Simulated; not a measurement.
## Charge state +1 of V_K (site 2) in K2MoO4 (C2/m)

How does the lattice of K2MoO4 (C2/m) respond to V_K (site 2) at charge +1, and which states lie at the filling edge? The model is a cell of 56 host atoms with 1 K taken out.

Calculated with an electronic-structure code; plane-wave PAW DFT, PBEsol; relaxation and single points of a defect supercell at fixed charge in a uniform background.

## (1) The structure

The cell holds 55 atoms: 15 K, 8 Mo and 32 O. Its edges and angles: a = 9.638 Å, b = 11.282 Å, c = 13.703 Å, α = 44.1°, β = 91.4°, γ = 81.4°. It derives from K2MoO4 (space group C2/m). Nearest the centre at fractional (0.138, 0.627, 0.362): O52 at 2.67 Å, O32 at 2.76 Å, O28 at 2.76 Å, O51 at 2.84 Å, O24 at 2.87 Å, O36 at 2.87 Å, O46 at 3.19 Å, O45 at 3.19 Å. The cell carries charge +1.

Screening for the image-charge correction: ε∞ = (2.71, 2.75, 2.72), ε0 = principal values (5.40, 6.49, 13.84), from a response run on this crystal (DFPT, PBEsol) at that run's own cell.

The cell's shortest repeat is 9.6 Å.

## (2) Relaxation, PBEsol

Each atom starts 0.05 Å or so off its site in a random direction: a symmetric start keeps its symmetry, and would miss off-centre moves and Jahn–Teller distortions. Forces are taken at one point at (¼, ¼, ¼). The cell holds 1 electron fewer than the neutral one, with a uniform background that keeps it neutral on the whole.

A first try with fixed occupations did not converge (60 cycles in all, 48 s). This run has a Fermi–Dirac width of 0.01 eV.

qp1.relax_smeared/input.yaml reads:

```yaml
crystal:
  lattice:
    - [-3.24276049, 6.0559037, 6.76040207]
    - [9.04886798, 0.0, 6.73828767]
    - [12.29162847, 6.0559037, -0.0221144]
  atoms:
    - { symbol: K, position: [0.13761593, 0.62723073, 0.36238407] }
    - { symbol: K, position: [0.13761593, 0.62723073, 0.86238407] }
    - { symbol: K, position: [0.63761593, 0.12723073, 0.36238407] }
    - { symbol: K, position: [0.63761593, 0.12723073, 0.86238407] }
    - { symbol: K, position: [0.36238407, 0.87276927, 0.13761593] }
    - { symbol: K, position: [0.36238407, 0.87276927, 0.63761593] }
    - { symbol: K, position: [0.86238407, 0.37276927, 0.13761593] }
    - { symbol: K, position: [0.86238407, 0.37276927, 0.63761593] }
    - { symbol: K, position: [0.20372179, 0.04731594, 0.29627821] }
    - { symbol: K, position: [0.20372179, 0.04731594, 0.79627821] }
    - { symbol: K, position: [0.70372179, 0.54731594, 0.29627821] }
    - { symbol: K, position: [0.70372179, 0.54731594, 0.79627821] }
    - { symbol: K, position: [0.29627821, 0.45268406, 0.20372179] }
    - { symbol: K, position: [0.29627821, 0.45268406, 0.70372179] }
    - { symbol: K, position: [0.79627821, 0.95268406, 0.20372179] }
    - { symbol: K, position: [0.79627821, 0.95268406, 0.70372179] }
    - { symbol: Mo, position: [0.47504714, 0.29941831, 0.02495286] }
    - { symbol: Mo, position: [0.47504714, 0.29941831, 0.52495286] }
    - { symbol: Mo, position: [0.97504714, 0.79941831, 0.02495286] }
    - { symbol: Mo, position: [0.97504714, 0.79941831, 0.52495286] }
    - { symbol: Mo, position: [0.02495286, 0.20058169, 0.47504714] }
    - { symbol: Mo, position: [0.02495286, 0.20058169, 0.97504714] }
    - { symbol: Mo, position: [0.52495286, 0.70058169, 0.47504714] }
    - { symbol: Mo, position: [0.52495286, 0.70058169, 0.97504714] }
    - { symbol: O, position: [0.41436176, 0.51096924, 0.34694589] }
    - { symbol: O, position: [0.41436176, 0.51096924, 0.84694589] }
    - { symbol: O, position: [0.91436176, 0.01096924, 0.34694589] }
    - { symbol: O, position: [0.91436176, 0.01096924, 0.84694589] }
    - { symbol: O, position: [0.34694589, 0.72772311, 0.41436176] }
    - { symbol: O, position: [0.34694589, 0.72772311, 0.91436176] }
    - { symbol: O, position: [0.84694589, 0.22772311, 0.41436176] }
    - { symbol: O, position: [0.84694589, 0.22772311, 0.91436176] }
    - { symbol: O, position: [0.08563824, 0.98903076, 0.15305411] }
    - { symbol: O, position: [0.08563824, 0.98903076, 0.65305411] }
    - { symbol: O, position: [0.58563824, 0.48903076, 0.15305411] }
    - { symbol: O, position: [0.58563824, 0.48903076, 0.65305411] }
    - { symbol: O, position: [0.15305411, 0.77227689, 0.08563824] }
    - { symbol: O, position: [0.15305411, 0.77227689, 0.58563824] }
    - { symbol: O, position: [0.65305411, 0.27227689, 0.08563824] }
    - { symbol: O, position: [0.65305411, 0.27227689, 0.58563824] }
    - { symbol: O, position: [0.13656592, 0.22467252, 0.36343408] }
    - { symbol: O, position: [0.13656592, 0.22467252, 0.86343408] }
    - { symbol: O, position: [0.63656592, 0.72467252, 0.36343408] }
    - { symbol: O, position: [0.63656592, 0.72467252, 0.86343408] }
    - { symbol: O, position: [0.36343408, 0.27532748, 0.13656592] }
    - { symbol: O, position: [0.36343408, 0.27532748, 0.63656592] }
    - { symbol: O, position: [0.86343408, 0.77532748, 0.13656592] }
    - { symbol: O, position: [0.86343408, 0.77532748, 0.63656592] }
    - { symbol: O, position: [0.47534799, 0.14239928, 0.02465201] }
    - { symbol: O, position: [0.47534799, 0.14239928, 0.52465201] }
    - { symbol: O, position: [0.97534799, 0.64239928, 0.02465201] }
    - { symbol: O, position: [0.97534799, 0.64239928, 0.52465201] }
    - { symbol: O, position: [0.02465201, 0.35760072, 0.47534799] }
    - { symbol: O, position: [0.02465201, 0.35760072, 0.97534799] }
    - { symbol: O, position: [0.52465201, 0.85760072, 0.47534799] }
    - { symbol: O, position: [0.52465201, 0.85760072, 0.97534799] }
  supercell: [1, 1, 1]
  defects: [{ vacancy: 0 }]
total_charge: 1
basis:
  ecutwfc: 420
  xc_grid: 2
hamiltonian:
  xc: pbesol
kpoints:
  mp_grid: { grid: [1, 1, 1], shift: [0.25, 0.25, 0.25] }
scf:
  occupations: { method: fermi_dirac, width: 0.01 }
  max_iter: 60
output:
  forces: true
  charged_corrections:
    epsilon: [2.71, 2.75, 2.72]
    static_epsilon: [[6.43, 0.0, -0.24], [0.0, 13.84, 0.0], [-0.24, 0.0, 5.46]]
relax:
  f_tol: 0.02
  max_steps: 80
  random_displacement: { amplitude: 0.05, seed: 1435 }
checkpoint:
  write: "../qp1.relax_smeared.run"
  compress: false
  write_wavefunctions: true
  write_every: 100000
```

Run with:

```bash
> dft run input.yaml --threads 4 --pin off --max-ram 7536MiB --backend cpu --events-out ev --progress --plain --runs-dir out
```

Numbers of over 12 decimals in the logs are rounded to 6 here.

The log of the run:

```text
[... repeated set-up lines and file paths are left out, and long positions are rounded to six places ...]
Engine: dft, aarch64-unknown-linux-gnu
Pseudopotentials: kind: paw
Pseudopotential: K, paw, valence charge 9, recommended cutoff 420 eV (normal), K.paw
Pseudopotential: Mo, paw, valence charge 14, recommended cutoff 420 eV (normal), Mo.paw
Pseudopotential: O, paw, valence charge 6, recommended cutoff 420 eV (normal), O.paw
Functional definition: PBEsol
  exchange = pbesol_x
  correlation = pbesol_c
Crystal: 55 atoms, lattice volume = 1005.578 Å³
Basis set: ecut = 420 eV, 19613 PW (Γ), exchange–correlation on 144×160×192 points (8 copies of the dense FFT grid, shifted against one another)
Bands: 274, of which v1, the nominal top of the filled ones, is band 219 counted from 1 (218 counted from 0)
Symmetry: 1 space group operations
k-points: 1
Non-local potential: K, projectors of the file, l = 0: 3, l = 1: 2, l = 2: 2
Non-local potential: Mo, projectors of the file, l = 0: 3, l = 1: 2, l = 2: 2, l = 3: 1
Non-local potential: O, projectors of the file, l = 0: 2, l = 1: 2, l = 2: 1
PAW form: soft (Blöchl's): semilocal exchange-correlation on the pseudo side does not see the compensation charge
PAW frozen core: K, regenerated for the run's functional, and the local potential with it (the file was generated under x = pbe(κ = 0.804, μ = 0.219515), c = pbe(β = 0.066725))
PAW frozen core: Mo, regenerated for the run's functional, and the local potential with it (the file was generated under x = pbe(κ = 0.804, μ = 0.219515), c = pbe(β = 0.066725))
PAW frozen core: O, regenerated for the run's functional, and the local potential with it (the file was generated under x = pbe(κ = 0.804, μ = 0.219515), c = pbe(β = 0.066725))
PAW one-centre angular grid: K, 110 points (default); XC on 64 Gauss nodes
PAW one-centre angular grid: Mo, 590 points (default); XC on 64 Gauss nodes
PAW one-centre angular grid: O, 110 points (default); XC on 64 Gauss nodes
Initial density: superposition of atomic densities (neutral atoms scaled as one to the charged cell's electrons: chi_scale 0, normalization atom), corrected by the library's trained network
Initial wavefunctions: pseudopotential atomic-orbital guess
Functional: x = pbesol(κ = 0.804, μ = 0.123457), c = pbesol(β = 0.046)
SCF iter   1: F=—  HF=-79902.731966 eV  |F-HF|=—  |Δ(HF+E_count)|=         —  Δρ=2.93e-2  dr2=1.37e1  ethr=1.77e-3  ⟨swp⟩=6.0  Hψ=1100  notcnv=0
preconditioner: auto → Resta (q_TF=auto, 2.375 Å⁻¹)  ε∞=4.0  [insulator: Δε(μ)=0.138 eV  Ē_g=12.514 eV  σ=0.010 eV  W_gap=1.00  n_scr=228 (ndim 8)  ℏωp=21.7 eV  f_vac=0.130  D(μ)=0.41/eV (n_scr^D=0)  ε∞_Penn≈4.0]
SCF iter   2: F=—  HF=-79905.011947 eV  |F-HF|=—  |Δ(HF+E_count)|=    2.28e0  Δρ=3.94e-2  dr2=1.94e1  ethr=1.77e-3  ⟨swp⟩=3.0  Hψ=495  notcnv=0  defer=50
SCF iter   3: F=—  HF=-79902.950142 eV  |F-HF|=—  |Δ(HF+E_count)|=    2.06e0  Δρ=2.55e-2  dr2=9.02e0  ethr=1.77e-3  ⟨swp⟩=3.0  Hψ=496  notcnv=0  defer=50
SCF iter   4: F=—  HF=-79902.426891 eV  |F-HF|=—  |Δ(HF+E_count)|=   5.23e-1  Δρ=2.50e-2  dr2=9.67e0  ethr=1.77e-3  ⟨swp⟩=2.0  Hψ=321  notcnv=0  defer=47
SCF iter   5: F=—  HF=-79902.216525 eV  |F-HF|=—  |Δ(HF+E_count)|=   2.10e-1  Δρ=1.75e-2  dr2=4.74e0  ethr=1.77e-3  ⟨swp⟩=1.0  Hψ=227  notcnv=0  defer=47
SCF iter   6: F=—  HF=-79902.095858 eV  |F-HF|=—  |Δ(HF+E_count)|=   1.21e-1  Δρ=1.20e-2  dr2=2.42e0  ethr=1.08e-3  ⟨swp⟩=3.0  Hψ=548  notcnv=0  defer=49
SCF iter   7: F=—  HF=-79902.027216 eV  |F-HF|=—  |Δ(HF+E_count)|=   6.86e-2  Δρ=2.21e-2  dr2=7.64e0  ethr=5.53e-4  ⟨swp⟩=5.0  Hψ=691  notcnv=0  defer=49  recentre
SCF iter   8: F=—  HF=-79902.006842 eV  |F-HF|=—  |Δ(HF+E_count)|=   2.04e-2  Δρ=1.04e-2  dr2=1.94e0  ethr=5.53e-4  ⟨swp⟩=2.0  Hψ=258  notcnv=0  defer=49
SCF iter   9: F=—  HF=-79902.014009 eV  |F-HF|=—  |Δ(HF+E_count)|=   7.17e-3  Δρ=1.71e-2  dr2=4.92e0  ethr=4.44e-4  ⟨swp⟩=2.0  Hψ=318  notcnv=0  defer=49  recentre
SCF iter  10: F=—  HF=-79901.942704 eV  |F-HF|=—  |Δ(HF+E_count)|=   7.13e-2  Δρ=8.83e-3  dr2=1.16e0  ethr=4.44e-4  ⟨swp⟩=1.0  Hψ=225  notcnv=0  defer=49
SCF iter  11: F=—  HF=-79901.913967 eV  |F-HF|=—  |Δ(HF+E_count)|=   2.87e-2  Δρ=1.37e-2  dr2=3.33e0  ethr=2.64e-4  ⟨swp⟩=1.0  Hψ=225  notcnv=0  defer=49  recentre
SCF iter  12: F=—  HF=-79901.885775 eV  |F-HF|=—  |Δ(HF+E_count)|=   2.82e-2  Δρ=6.72e-3  dr2=7.71e-1  ethr=2.64e-4  ⟨swp⟩=1.0  Hψ=225  notcnv=0  defer=49
SCF iter  13: F=—  HF=-79901.876471 eV  |F-HF|=—  |Δ(HF+E_count)|=   9.30e-3  Δρ=9.38e-3  dr2=1.31e0  ethr=1.76e-4  ⟨swp⟩=3.0  Hψ=547  notcnv=0  defer=49
SCF iter  14: F=—  HF=-79901.864131 eV  |F-HF|=—  |Δ(HF+E_count)|=   1.23e-2  Δρ=8.34e-3  dr2=1.07e0  ethr=1.76e-4  ⟨swp⟩=1.0  Hψ=225  notcnv=0  defer=49
SCF iter  15: F=—  HF=-79901.857170 eV  |F-HF|=—  |Δ(HF+E_count)|=   6.96e-3  Δρ=5.50e-3  dr2=5.49e-1  ethr=1.76e-4  ⟨swp⟩=1.0  Hψ=225  notcnv=0  defer=49
SCF iter  16: F=—  HF=-79901.849910 eV  |F-HF|=—  |Δ(HF+E_count)|=   7.26e-3  Δρ=4.20e-3  dr2=3.42e-1  ethr=1.25e-4  ⟨swp⟩=1.0  Hψ=225  notcnv=0  defer=49
SCF iter  17: F=—  HF=-79901.844119 eV  |F-HF|=—  |Δ(HF+E_count)|=   5.79e-3  Δρ=2.02e-3  dr2=5.73e-2  ethr=7.82e-5  ⟨swp⟩=1.0  Hψ=225  notcnv=0  defer=49
SCF iter  18: F=—  HF=-79901.844320 eV  |F-HF|=—  |Δ(HF+E_count)|=   2.01e-4  Δρ=2.35e-3  dr2=9.28e-2  ethr=1.31e-5  ⟨swp⟩=6.0  Hψ=236  notcnv=0  defer=49
SCF iter  19: F=—  HF=-79901.843075 eV  |F-HF|=—  |Δ(HF+E_count)|=   1.24e-3  Δρ=9.47e-4  dr2=1.33e-2  ethr=1.31e-5  ⟨swp⟩=4.0  Hψ=319  notcnv=0  defer=48
SCF iter  20: F=—  HF=-79901.843091 eV  |F-HF|=—  |Δ(HF+E_count)|=   1.58e-5  Δρ=1.06e-3  dr2=1.91e-2  ethr=3.03e-6  ⟨swp⟩=1.0  Hψ=226  notcnv=0  defer=48
SCF iter  21: F=—  HF=-79901.842853 eV  |F-HF|=—  |Δ(HF+E_count)|=   2.38e-4  Δρ=5.02e-4  dr2=3.72e-3  ethr=3.03e-6  ⟨swp⟩=1.0  Hψ=226  notcnv=0  defer=48
SCF iter  22: F=—  HF=-79901.843015 eV  |F-HF|=—  |Δ(HF+E_count)|=   1.62e-4  Δρ=2.03e-4  dr2=3.91e-4  ethr=8.49e-7  ⟨swp⟩=1.0  Hψ=226  notcnv=0  defer=48
SCF iter  23: F=—  HF=-79901.843022 eV  |F-HF|=—  |Δ(HF+E_count)|=   7.60e-6  Δρ=1.20e-4  dr2=1.36e-4  ethr=8.92e-8  ⟨swp⟩=1.0  Hψ=226  notcnv=0  defer=48
SCF iter  24: F=—  HF=-79901.843034 eV  |F-HF|=—  |Δ(HF+E_count)|=   1.15e-5  Δρ=8.34e-5  dr2=8.05e-5  ethr=3.11e-8  ⟨swp⟩=1.0  Hψ=226  notcnv=0  defer=48
SCF iter  25: F=—  HF=-79901.843039 eV  |F-HF|=—  |Δ(HF+E_count)|=   5.19e-6  Δρ=5.06e-5  dr2=3.10e-5  ethr=1.84e-8  ⟨swp⟩=1.0  Hψ=226  notcnv=0  defer=48
SCF iter  26: F=-79901.843041 eV  HF=-79901.843043 eV  |F-HF|=2.03e-6  |Δ(HF+E_count)|=   3.71e-6  Δρ=3.07e-5  dr2=9.68e-6  ethr=2.28e-9  ⟨swp⟩=3.0  Hψ=716  notcnv=0
[...]
relax step   3: F+E_penalty+E_count = -79903.03389957 eV  Δ(F+E_penalty+E_count) = -1.819e-1 eV  max|allowed force component| = 3.757e-1 eV/Å  Δτ_max = 0.1937 Å  (15 SCF iters, dr2 threshold 1.00e-4 eV, accepted)
relax step   4: F+E_penalty+E_count = -79903.07537444 eV  Δ(F+E_penalty+E_count) = -4.147e-2 eV  max|allowed force component| = 1.099e-1 eV/Å  Δτ_max = 0.2000 Å  (15 SCF iters, dr2 threshold 1.20e-5 eV, accepted)
relax step   5: F+E_penalty+E_count = -79903.08374018 eV  Δ(F+E_penalty+E_count) = -8.366e-3 eV  max|allowed force component| = 4.603e-2 eV/Å  Δτ_max = 0.0547 Å  (17 SCF iters, dr2 threshold 1.02e-6 eV, accepted)
relax step   6: F+E_penalty+E_count = -79903.08441086 eV  Δ(F+E_penalty+E_count) = -6.707e-4 eV  max|allowed force component| = 3.460e-2 eV/Å  Δτ_max = 0.0387 Å  (16 SCF iters, accepted)
relax step   7: F+E_penalty+E_count = -79903.08436533 eV  Δ(F+E_penalty+E_count) = +4.553e-5 eV  max|allowed force component| = 6.747e-2 eV/Å  Δτ_max = 0.0390 Å  (15 SCF iters, rejected (line search))
SCF iter   1: F=—  HF=-79903.086486 eV  |F-HF|=—  |Δ(HF+E_count)|=         —  Δρ=1.32e-3  dr2=1.55e-2  ethr=3.87e-5  ⟨swp⟩=5.0  Hψ=734  notcnv=0  defer=38
SCF iter   2: F=—  HF=-79903.085436 eV  |F-HF|=—  |Δ(HF+E_count)|=   1.05e-3  Δρ=6.24e-4  dr2=4.10e-3  ethr=3.55e-6  ⟨swp⟩=2.0  Hψ=360  notcnv=0  defer=38
SCF iter   3: F=—  HF=-79903.085025 eV  |F-HF|=—  |Δ(HF+E_count)|=   4.11e-4  Δρ=3.90e-4  dr2=2.36e-3  ethr=9.37e-7  ⟨swp⟩=2.0  Hψ=328  notcnv=0  defer=38
SCF iter   4: F=—  HF=-79903.084870 eV  |F-HF|=—  |Δ(HF+E_count)|=   1.55e-4  Δρ=2.69e-4  dr2=1.15e-3  ethr=5.40e-7  ⟨swp⟩=2.0  Hψ=261  notcnv=0  defer=38
SCF iter   5: F=—  HF=-79903.084886 eV  |F-HF|=—  |Δ(HF+E_count)|=   1.65e-5  Δρ=2.17e-4  dr2=7.03e-4  ethr=2.61e-7  ⟨swp⟩=2.0  Hψ=276  notcnv=0  defer=38
SCF iter   6: F=—  HF=-79903.084800 eV  |F-HF|=—  |Δ(HF+E_count)|=   8.67e-5  Δρ=1.03e-4  dr2=1.53e-4  ethr=1.60e-7  ⟨swp⟩=2.0  Hψ=274  notcnv=0  defer=38
SCF iter   7: F=—  HF=-79903.084788 eV  |F-HF|=—  |Δ(HF+E_count)|=   1.13e-5  Δρ=5.51e-5  dr2=4.59e-5  ethr=3.50e-8  ⟨swp⟩=1.0  Hψ=236  notcnv=0  defer=38
SCF iter   8: F=—  HF=-79903.084962 eV  |F-HF|=—  |Δ(HF+E_count)|=   1.74e-4  Δρ=3.13e-5  dr2=1.51e-5  ethr=1.05e-8  ⟨swp⟩=2.0  Hψ=267  notcnv=0  defer=38
SCF iter   9: F=—  HF=-79903.084962 eV  |F-HF|=—  |Δ(HF+E_count)|=   3.93e-7  Δρ=2.32e-5  dr2=8.07e-6  ethr=3.45e-9  ⟨swp⟩=2.0  Hψ=392  notcnv=0  defer=38
SCF iter  10: F=—  HF=-79903.084961 eV  |F-HF|=—  |Δ(HF+E_count)|=   5.39e-7  Δρ=1.38e-5  dr2=2.83e-6  ethr=1.84e-9  ⟨swp⟩=2.0  Hψ=386  notcnv=0  defer=38
SCF iter  11: F=—  HF=-79903.084961 eV  |F-HF|=—  |Δ(HF+E_count)|=   8.81e-8  Δρ=8.82e-6  dr2=1.18e-6  ethr=6.45e-10  ⟨swp⟩=1.0  Hψ=236  notcnv=0  defer=38
SCF iter  12: F=—  HF=-79903.084961 eV  |F-HF|=—  |Δ(HF+E_count)|=   4.02e-8  Δρ=5.91e-6  dr2=5.43e-7  ethr=2.68e-10  ⟨swp⟩=1.0  Hψ=236  notcnv=0  defer=38
SCF iter  13: F=—  HF=-79903.084961 eV  |F-HF|=—  |Δ(HF+E_count)|=   2.69e-8  Δρ=4.00e-6  dr2=2.40e-7  ethr=1.24e-10  ⟨swp⟩=2.0  Hψ=272  notcnv=0  defer=38
SCF iter  14: F=—  HF=-79903.084961 eV  |F-HF|=—  |Δ(HF+E_count)|=   1.44e-8  Δρ=2.65e-6  dr2=1.10e-7  ethr=5.47e-11  ⟨swp⟩=2.0  Hψ=276  notcnv=0  defer=38
SCF iter  15: F=-79903.084961 eV  HF=-79903.084961 eV  |F-HF|=4.32e-8  |Δ(HF+E_count)|=   5.50e-9  Δρ=1.76e-6  dr2=5.01e-8  ethr=2.28e-11  ⟨swp⟩=3.0  Hψ=708  notcnv=0
SCF 8 converged in 15 iterations: F = -79903.084961 eV  dr2 = 5.01e-8
relax step   8: F+E_penalty+E_count = -79903.08496108 eV  Δ(F+E_penalty+E_count) = -5.502e-4 eV  max|allowed force component| = 7.255e-3 eV/Å  Δτ_max = 0.0195 Å  (15 SCF iters, accepted)
NSCF: frozen V_eff on 1 k-points
the band table was solved once a step of the walk had ended and its energy, with any forces and stress, was formed, with the checks that follow a solve (1017 applications of the Hamiltonian). They found nothing against the state; [...]
SCF converged after 15 iterations
Free energy (F): -79903.084961 eV
Harris-Foulkes:  -79903.084961 eV  (|F-HF|=4.32e-8)
Internal energy: -79903.059626 eV  (E = F + TS)
E sigma→0 (E₀):  -79903.072293 eV
Entropy (-TS):   -0.025335 eV (-0.461 meV/atom)
Fermi energy:    2.966446 eV
--- Per-component energies (eV) ---
  E_band       = -4315.904325
  E_kinetic    = 12870.896627
  E_local      = -37063.204136  (includes V_loc(G=0)·N_el)
  E_nonlocal   = 2890.297007
  E_hartree    = 13472.398045
  E_xc         = -5765.496347
  E_vxc        = -7235.774980  (∫ρ·V_xc dr)
  E_paw        = -41434.488535  (= ΣΔE_a)
  E_vpaw       = -2722.992542  (= ΣTr[D̂ρ^β])
  E_aug_tail   = 0.078215  (compensation charges beyond the density's cutoff)
  E_ewald      = -24877.962387
  E_core_change = 4.421885  (= ΣΔE_core)
  E_smearing   = -0.025335  (= −TS)
  E_closure    = -0.000000  (closes the sum)
  E_deformation_potential = 12.674936  (in the stress; not in F)
  Σ components = -79903.084961   (vs F -79903.084961, Δ=0.00e0)
--- Forces (eV/Å), atoms counted from 1 ---
  atom   1  K     -0.00060446     0.00006805     0.00066653
  atom   2  K      0.00053902     0.00231439     0.00001801
  [... 1 atom left out ...]
  atom   4  K      0.00058707     0.00068998     0.00032415
  [... 13 atoms left out ...]
  atom  18  Mo    -0.00256831    -0.00444802     0.00147575
  [... 5 atoms left out ...]
  atom  24  O      0.00040060     0.00066213     0.00037402
  [... 3 atoms left out ...]
  atom  28  O     -0.00024872     0.00011831    -0.00122165
  [... 3 atoms left out ...]
  atom  32  O      0.00070186     0.00005313     0.00240592
  [... 3 atoms left out ...]
  atom  36  O     -0.00016442     0.00076525     0.00003395
  [... 8 atoms left out ...]
  atom  45  O     -0.00060098    -0.00001168    -0.00218179
  atom  46  O      0.00126029     0.00006896    -0.00019258
  [... 4 atoms left out ...]
  atom  51  O     -0.00053088    -0.00016123    -0.00020716
  atom  52  O     -0.00298733     0.00018040    -0.00011748
  [... 3 atoms left out ...]
  max |Σ_I F_I| component: 6.26e-5 eV/Å
--- Charged-cell corrections in eV (Makov–Payne, q = +1.000 e, ε = [[6.430, 0.000, -0.240], [0.000, 13.840, 0.000], [-0.240, 0.000, 5.460]]) ---
  F (periodic)     = -79903.084961  (uncorrected; the corrections below are reported, never added to it)
  E_corr1          = +0.250368  (monopole, q²α_M/2ε̄L, of the cell on which ε is isotropic)
  F Makov-Payne    = -79902.834593  (F + E_corr1; no measured alignment; for a localised charge, not one spread in a band: unchecked)
  no potential alignment in this run, which stands beside a crystal: run the host's input off dft write-host-input, and read the two finished runs by dft place-levels (neither reads a slab, a wire or a sheet, whose cell leaves a vacuum)
--- Band table (eV) ---
  k-point 0: bands = ["-57.0439", "-57.0396", "-57.0159", "-57.0047", [... 266 left out ...] "11.3905", "11.6033", "11.7080", "11.7646"]
--- Relaxed structure (8 steps of the walk, 7 accepted, 0 SCFs on fresh bases) ---
  F+E_penalty+E_count = -79903.08496108 eV   max|allowed force component| = 7.255e-3 eV/Å
  atoms:
    - { symbol: K, position: [0.138980, 0.623347, 0.867013] }
    - { symbol: K, position: [0.634029, 0.130473, 0.359773] }
    [... 1 atom left out ...]
    - { symbol: K, position: [0.341352, 0.852788, 0.159031] }
    [... 13 atoms left out ...]
    - { symbol: Mo, position: [0.970322, 0.806022, 0.016887] }
    [... 5 atoms left out ...]
    - { symbol: O, position: [0.423225, 0.506584, 0.352701] }
    [... 3 atoms left out ...]
    - { symbol: O, position: [0.362377, 0.746498, 0.410716] }
    [... 3 atoms left out ...]
    - { symbol: O, position: [0.089453, 1.013387, 0.139580] }
    [... 3 atoms left out ...]
    - { symbol: O, position: [0.148052, 0.779706, 0.076701] }
    [... 8 atoms left out ...]
    - { symbol: O, position: [0.382900, 0.256118, 0.651934] }
    - { symbol: O, position: [0.849129, 0.792249, 0.118114] }
    [... 4 atoms left out ...]
    - { symbol: O, position: [0.962957, 0.643564, 0.537503] }
    - { symbol: O, position: [0.029054, 0.344395, 0.483007] }
    [... 3 atoms left out ...]
```

Run time: 3.1 min. Hardware: 4 threads of Arm Neoverse V1, shared host; peak memory 1.9 GiB; 12 min of CPU time.

Step by step:

| step | energy less that of the first step (eV) | largest force component (eV/Å) |
| --- | --- | --- |
| 1 | 0.0000 | 4.0140 |
| 2 | -1.0090 | 1.2906 |
| 3 | -1.1909 | 0.3757 |
| 4 | -1.2323 | 0.1099 |
| 5 | -1.2407 | 0.0460 |
| 6 | -1.2414 | 0.0346 |
| 7 | -1.2413 | 0.0675 |
| 8 | -1.2419 | 0.0073 |

Relaxation step 7 was tried and not accepted.

The atoms that moved most (Å, from the sites as typed, ahead of the random displacement, the mean shift of all atoms taken out):

```csv
atom,dx,dy,dz,length
K14,-0.159,0.339,0.037,0.377
K13,-0.178,-0.308,0.044,0.358
O54,-0.002,0.330,0.069,0.337
K4,0.154,-0.004,-0.272,0.312
O53,0.023,-0.257,0.040,0.262
O28,0.078,0.065,0.236,0.257
O51,0.212,-0.004,-0.071,0.223
O32,0.046,-0.065,0.196,0.211
```

The largest force component ends at 0.0073 eV/Å, within the tolerance of 0.02 eV/Å. The energy fell by 1.24 eV, counted from the randomly displaced start.

Neighbours of the ideal centre at the end:

```
atom  distance (Å)
 O52         2.741
 O24         2.934
 O36         2.948
 O32         2.954
 O28         3.003
 O51         3.061
  K4         3.110
 K14         3.311
 K13         3.336
```

[end of part 1 of 2]

[Logs are printed without paths, hosts, clocks, repeated set-up lines and the standing remarks that a program may print on its own settings, such as how far it seeks lower states.]

[Hosts, paths, dates, database ids (printed as entryN), source tags and the programs' standing remarks are cut or masked in the printed files.]

[A defect's name tells the site on which it was built; relaxed atoms can leave that site.]

[For some hosts the program warned that the k-mesh of the response run may be too coarse for force constants and the static dielectric constant; such warnings are not shown here.]
